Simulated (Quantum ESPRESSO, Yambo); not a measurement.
# MoSe2 (P6_3/mmc): Bethe-Salpeter spectra with Yambo, part 2 of 2

Wanted: excitons and ε₂ of MoSe2 (P6_3/mmc).

Quantum ESPRESSO 7.5 and Yambo 5.3.0; PBE and many-body steps on it, plane waves. Known limits of the many-body steps: not at the basis limit; no spin-orbit coupling in some runs; coarse k mesh; bindings not settled in the k mesh.

So far. Step 4 (Screening and self-energy, 3×3×1 mesh, 158 bands …): The gap on the mesh goes from 1.18 eV to 1.73 eV, a correction of +0.55 eV. Step 5 (Empty states on the mesh, 3×3×1 mesh, 180 bands): On this mesh the gap is 1.159 eV.

The database entry behind the starting cell has ideal inner coordinates that were not refined, so it need not match the best structure at ambient conditions.

## (7) Excitons

Light makes an electron and a hole together. The Bethe-Salpeter equation adds their screened attraction and their exchange, in a window of bands around the gap.

This step: Bethe-Salpeter equation on PBE with a scissors shift with spin-orbit coupling, plane waves, norm-conserving pseudopotentials.

Input file bse3.in:

```
optics
bss
bse
em1s
dipoles
rim_cut
RandQpts= 1000000
RandGvec= 1 RL
Chimod= "HARTREE"
BSKmod= "SEX"
BSEmod= "resonant"
BSSmod= "d"
BSENGexx= 20 Ry
BSENGBlk= 4 Ry
% BSEQptR
 1 | 1 |
%
% BSEBands
 119 | 134 |
%
% BEnRange
 0 | 4 | eV
%
% BDmRange
 0.1 | 0.1 | eV
%
BEnSteps= 81
% BLongDir
 1 | 0 | 0 |
%
% BndsRnXs
 89 | 180 |
%
NGsBlkXs= 4 Ry
% LongDrXs
 1 | 1 | 1 |
%
% KfnQP_E
 0.548 | 1.0 | 1.0 |
%
WRbsWF
FFTGvecs= 47 Ry
```

Command:

```console
> OMP_NUM_THREADS=4 mpirun -n 2 yambo -F bse3.in -J bse3 -C bse3 > bse3.log
```

What it wrote:

```text
 Yambo, version 5.3.0

 [02] CORE Variables Setup
 =========================

  [... cell, symmetries and grids as in the set-up ...]

  [02.05] Energies & Occupations
  ==============================

  [X] === General ===
  [X] Electronic Temperature                        :  0.000000  0.000000 [eV K]
  [X] Bosonic    Temperature                        :  0.000000  0.000000 [eV K]
  [X] Finite Temperature mode                       : no
  [X] El. density                                   :  0.10267E+25 [cm-3]
  [X] Fermi Level                                   :  13.58778 [eV]

  [X] === Gaps and Widths ===
  [X] Conduction Band Min                           :  1.158846 [eV]
  [X] Valence Band Max                              :  0.000000 [eV]
  [X] Filled Bands                                  :  124
  [X] Empty Bands                                   :  125  180
  [X] Direct Gap                                    :  1.393588 [eV]
  [X] Direct Gap localized at k                     :  3
  [X] Indirect Gap                                  :  1.158846 [eV]
  [X] Indirect Gap between kpts                     :  1  3
  [X] Last valence band width                       :  1.225442 [eV]
  [X] 1st conduction band width                     :  1.185452 [eV]

 [03] Transferred momenta grid and indexing
 ==========================================

 [BZ sampling] Q-grid is User defined and/or read from the database

 IBZ Q-points                                      :  3
 BZ  Q-points                                      :   9

 K/Q-points units:
 rlu = crystal or reduced units; cc = cartesian coordinates; iku = interal k-units

 Q [1]          [rlu]:  0.000000  0.000000  0.000000
 Q [2]          [rlu]: -0.83903E-17  0.33333       0.0000
 Q [3]          [rlu]:  0.333333  0.333333  0.000000

  [03.01] X + BSE indexes
  =======================

   [03.01.01] Sigma indexes
   ========================

 [04] Coloumb potential Random Integration (RIM)
 ===============================================

  [04.01] RIM initialization
  ==========================

  * Diagonal components only detected *

  8 x (sBL volume)        :  0.270524 [a.u.]
  sBZ random points       :  1000000
  Points outside the sBZ  :   7981908
  RL volume               :  0.304340 [a.u.]
  Integrated volume       :  0.305030 [a.u.]

  [04.02] RIM integrals
  =====================

  Gamma point sphere radius             :  0.117315 [a.u.]
  Points outside the sphere             :   799865
  [Int_sBZ(q=0) 1/q^2]*(Vol_sBZ)^(-1/3) =:  7.613050
                                 should be <:  7.795600

  Summary of Coulomb integrals for non-metallic bands |Q|[au] RIM/Bare

  Q [1] 0.100000E-4 0.976583 * Q [2] 0.389222 1.110879
  Q [3] 0.674152 1.037922

 [05] External/Internal QP corrections
 =====================================

 [QP_apply] Action to be applied: USER defined scissor

  [05.01]  QP corrections report
  ==============================

  [K+QP] === General ===
  [K+QP] Electronic Temperature                     :  0.000000  0.000000 [eV K]
  [K+QP] Bosonic    Temperature                     :  0.000000  0.000000 [eV K]
  [K+QP] Finite Temperature mode                    : no
  [K+QP] El. density                                :  0.10267E+25 [cm-3]
  [K+QP] Fermi Level                                :  0.000000 [eV]

  [K+QP] === Gaps and Widths ===
  [K+QP] Conduction Band Min                        :  1.706846 [eV]
  [K+QP] Valence Band Max                           :  0.000000 [eV]
  [K+QP] Filled Bands                               :  124
  [K+QP] Empty Bands                                :  125  180
  [K+QP] Direct Gap                                 :  1.941588 [eV]
  [K+QP] Direct Gap localized at k                  :  3
  [K+QP] Indirect Gap                               :  1.706846 [eV]
  [K+QP] Indirect Gap between kpts                  :  1  3
  [K+QP] Last valence band width                    :  1.225442 [eV]
[...]

 [11] Game Over & Game summary
```

Numbers from this step:

```
transitions in the window                                      : 540
direct gap of the transition levels                            : 1.942 eV
lowest state                                                   : 1.482 eV
first strong exciton (over a fiftieth of the strongest listed) : 1.509 eV
binding of the lowest state below the direct gap               : 0.4597 eV
Coulomb term of one mesh cell                                  : 0.2596 eV
```

The binding is 1.8 times the screened Coulomb term of one mesh cell (0.26 eV), so it is not shown settled.

The lowest state lies at 1.482 eV, 0.460 eV under the direct gap.

Lines within 3 meV are set at the lowest of them, and the highest group, which the list may cut short, is left out. Lines of the exciton spectrum (strongest = 100):

```csv
position (eV),lines merged,"strength, relative"
1.482,4,0.0
1.509,4,38
1.629,4,0.0
1.726,4,100
2.013,4,0.0
```

Field along x; broadening 0.1 eV; transition window only. Limits: finite bands, cutoff and mesh; coarse k mesh; exciton not shown settled in the k mesh. ε₂ against photon energy; read off at these points:

```csv
photon energy (eV),BSE,no electron-hole interaction
0.00,0.270,0.197
0.15,0.319,0.225
0.30,0.384,0.261
0.40,0.439,0.290
0.55,0.552,0.345
0.70,0.718,0.418
0.85,0.983,0.519
0.95,1.26,0.609
1.10,2,0.802
1.25,3.80,1.12
1.40,10.4,1.68
1.50,21.5,2.36
1.65,29.9,4.66
1.75,40.3,8.86
1.80,28.3,13.3
1.95,9.57,39.3
2.05,7.26,23.1
2.20,3.89,26.6
2.35,2.68,13.0
2.50,2.68,4.89
2.60,3.29,3.49
2.75,6.61,2.92
2.90,15.5,3.70
3.05,28.4,8.38
3.15,20.8,8.91
3.30,17.4,10.8
3.40,23.0,18.1
3.45,20.4,24.8
3.60,11.6,34.4
3.70,10.3,21.1
3.85,7.20,11.1
4.00,2.87,8.64
```

## (8) Spectrum in a wider window

Input file bse4.in:

```
optics
bss
bse
em1s
dipoles
rim_cut
RandQpts= 1000000
RandGvec= 1 RL
Chimod= "HARTREE"
BSKmod= "SEX"
BSEmod= "resonant"
BSSmod= "h"
BSENGexx= 20 Ry
BSENGBlk= 4 Ry
% BSEQptR
 1 | 1 |
%
% BSEBands
 101 | 140 |
%
% BEnRange
 0 | 7 | eV
%
% BDmRange
 0.1 | 0.1 | eV
%
BEnSteps= 141
% BLongDir
 1 | 0 | 0 |
%
% BndsRnXs
 89 | 180 |
%
NGsBlkXs= 4 Ry
% LongDrXs
 1 | 1 | 1 |
%
% KfnQP_E
 0.548 | 1.0 | 1.0 |
%
BSHayTrs= -0.02
FFTGvecs= 47 Ry
```

Command:

```console
> OMP_NUM_THREADS=4 mpirun -n 2 yambo -F bse4.in -J bse4,bse3_W -C bse4 > bse4.log
```

What it wrote:

```text
 Yambo, version 5.3.0

 [02] CORE Variables Setup
 =========================

  [... cell, symmetries and grids as in the set-up ...]

  [02.05] Energies & Occupations
  ==============================

  [X] === General ===
  [X] Electronic Temperature                        :  0.000000  0.000000 [eV K]
  [X] Bosonic    Temperature                        :  0.000000  0.000000 [eV K]
  [X] Finite Temperature mode                       : no
  [X] El. density                                   :  0.10267E+25 [cm-3]
  [X] Fermi Level                                   :  13.58778 [eV]

  [X] === Gaps and Widths ===
  [X] Conduction Band Min                           :  1.158846 [eV]
  [X] Valence Band Max                              :  0.000000 [eV]
  [X] Filled Bands                                  :  124
  [X] Empty Bands                                   :  125  180
  [X] Direct Gap                                    :  1.393588 [eV]
  [X] Direct Gap localized at k                     :  3
  [X] Indirect Gap                                  :  1.158846 [eV]
  [X] Indirect Gap between kpts                     :  1  3
  [X] Last valence band width                       :  1.225442 [eV]
  [X] 1st conduction band width                     :  1.185452 [eV]

 [03] Transferred momenta grid and indexing
 ==========================================

 IBZ Q-points                                      :  3
 BZ  Q-points                                      :   9

 K/Q-points units:
 rlu = crystal or reduced units; cc = cartesian coordinates; iku = interal k-units

 Q [1]          [rlu]:  0.000000  0.000000  0.000000
 Q [2]          [rlu]: -0.83903E-17  0.33333       0.0000
 Q [3]          [rlu]:  0.333333  0.333333  0.000000

 [04] Coloumb potential Random Integration (RIM)
[...]
[coarse-grid] Minimum Bare Gap        [ev]:  1.158846
  [coarse-grid] Minimum Gap Correction  [ev]:  0.548000

  Eqp @ K [1]
  -208.0435 -208.0435 -208.0435 -208.0435 -208.0434 -208.0434 -208.0434 -208.0434
  -151.5212 -151.5212 -151.5212 -151.5212 -151.5212 -151.5212 -151.5212 -151.5212
  -145.6659 -145.6659 -145.6659 -145.6659 -145.6659 -145.6659 -145.6659 -145.6659
[...]
[... 11 further rows ...]
[...]
14.88506  14.88506  15.94102  15.94132
  Eqp @ K [2]
[...]
[... 11 further rows ...]
[...]
15.91308  15.91308  16.05630  16.05641
  Eqp @ K [3]
[...]
-47.38602 -47.38602 -47.38522 -47.38522 -37.00601 -37.00601 -36.98826 -36.98826
     [... 11 further rows ...]
   13.87936  13.87937  13.98332  13.98332  14.20727  14.20727  15.22486  15.22486
   16.09579  16.09579  16.86178  16.86189

 [06] Dipoles
 ============

  [06.01] Setup: observables and procedures
  =========================================

  [WARNING] [r,Vnl^pseudo] included in position and velocity dipoles.

  [WARNING] In case H contains other non local terms, these are neglected

 [07] Static Dielectric Matrix
 =============================

    [08.01.05.02] Main kernel loop
    ==============================

    [08.01.05.03] Wave-Function Phases
    ==================================

    [BSE] WF phases found       :  26.66667 [o/o]

   [08.01.06] BSE solver(s) @q1
   ============================

   [08.01.07] Haydock Solver in the optics basis @q1 using the hermitian scheme
   ============================================================================

   Accuracy (requested)      : -0.020000 [o/o]

   [WARNING] [EPS_extend] Possible inaccuracy in the EPS prolungation

   [WARNING] [EPS_extend] Possible inaccuracy in the EPS prolungation

   [WARNING] [EPS_extend] Possible inaccuracy in the EPS prolungation

[...]
[WARNING] [EPS_extend] Possible inaccuracy in the EPS prolungation

   [WARNING] [EPS_extend] Possible inaccuracy in the EPS prolungation
   Iterations                :   98

 [11] Game Over & Game summary
```

This step gave:

```yaml
transitions_in_the_window: 3456
direct_gap_of_the_transition_levels: 1.942 eV
```

The ε₂ has structure finer than the step of the table below, so its rows give means over 0.2 eV, whole bins alone (the curve runs from 0 to 7 eV). Peaks (eV: height): BSE 1.70: 42.8, 3.25: 54.7, 5.45: 25.1; no electron-hole interaction 1.95: 39.4, 2.25: 27.6, 3.60: 46.5, 5.70: 24.9, 6.75: 9.65.

Field along x; broadening 0.1 eV; transition window only. Limits: finite bands, cutoff and mesh; coarse k mesh; exciton not shown settled in the k mesh. ε₂ against photon energy; means over each step:

```csv
photon energy (eV),BSE,no electron-hole interaction
0.2,0.421,0.287
0.4,0.537,0.346
0.6,0.719,0.429
0.8,1.04,0.552
1.0,1.69,0.747
1.2,3.55,1.09
1.4,12.9,1.83
1.6,28.8,3.98
1.8,28.3,15.8
2.0,8.78,30.3
2.2,4.48,24.0
2.4,3.43,10.4
2.6,4.97,4.03
2.8,13.0,3.67
3.0,33.8,7.53
3.2,50.8,12.6
3.4,25.5,26.0
3.6,12.8,43.4
3.8,12.5,22.5
4.0,7.04,11.9
4.2,5.60,9.31
4.4,6.47,9.71
4.6,3.23,6.52
4.8,3.28,7.25
5.0,6.51,5.04
5.2,8.63,7.11
5.4,21.0,8.79
5.6,13.0,19.4
5.8,7.72,15.9
6.0,3.92,7.91
6.2,2.74,6.32
6.4,3.86,3.82
6.6,6.29,5.82
6.8,4.21,8.70
```

## (9) The runs together

```csv
run,mesh,transitions,broadening (eV),direct gap (eV),lowest state (eV),binding (eV),mesh cell's term (eV),tallest peak (eV),height
excitons,3×3×1,540,0.1,1.942,1.482,0.460,0.260,1.75,40.3
spectrum in a wider window,3×3×1,3456,0.1,1.942,-,-,-,3.25,54.7
```

## (10) Summary of results

```
excitons                   : lowest state 1.482 eV (not settled in the k mesh)
spectrum in a wider window : tallest peak 3.2 eV
```

What this shows: On the 3×3×1 mesh the lowest exciton lies at 1.482 eV, 0.460 eV below the direct gap; one cell of the mesh carries a screened Coulomb term of 0.26 eV by a cubic estimate, rough for this lattice, so this binding is not shown settled. That state is dark or weak; the first strong one lies at 1.509 eV. Bindings below are those of the lowest state. Spectrum in a wider window, against «excitons (3×3×1)»: the tallest peak goes from 1.75 eV to 3.25 eV (keys changed: BSEBands, BSSmod, BEnSteps, BEnRange, BSHayTrs and the band window). Lines within a few meV of each other can be one level split by numerical noise, or distinct levels. Screening is static and electronic alone, and only transitions inside the band window count. The 3×3×1 mesh is coarse for this cell, which bears on the long-range parts of exchange and screening.

[Paths, hosts, dates, memory and timing lines, banners, echoed tables and standing remarks are left out of the program output.]

[Logs are printed without paths, hosts, clocks, repeated set-up lines and the standing remarks that a program may print on its own settings, such as how far it seeks lower states.]

[Runs of the session that timed out or met a known fault of the program may be left out.]

[Hosts, paths, dates, database ids (printed as entryN), source tags and the programs' standing remarks are cut or masked in the printed files.]
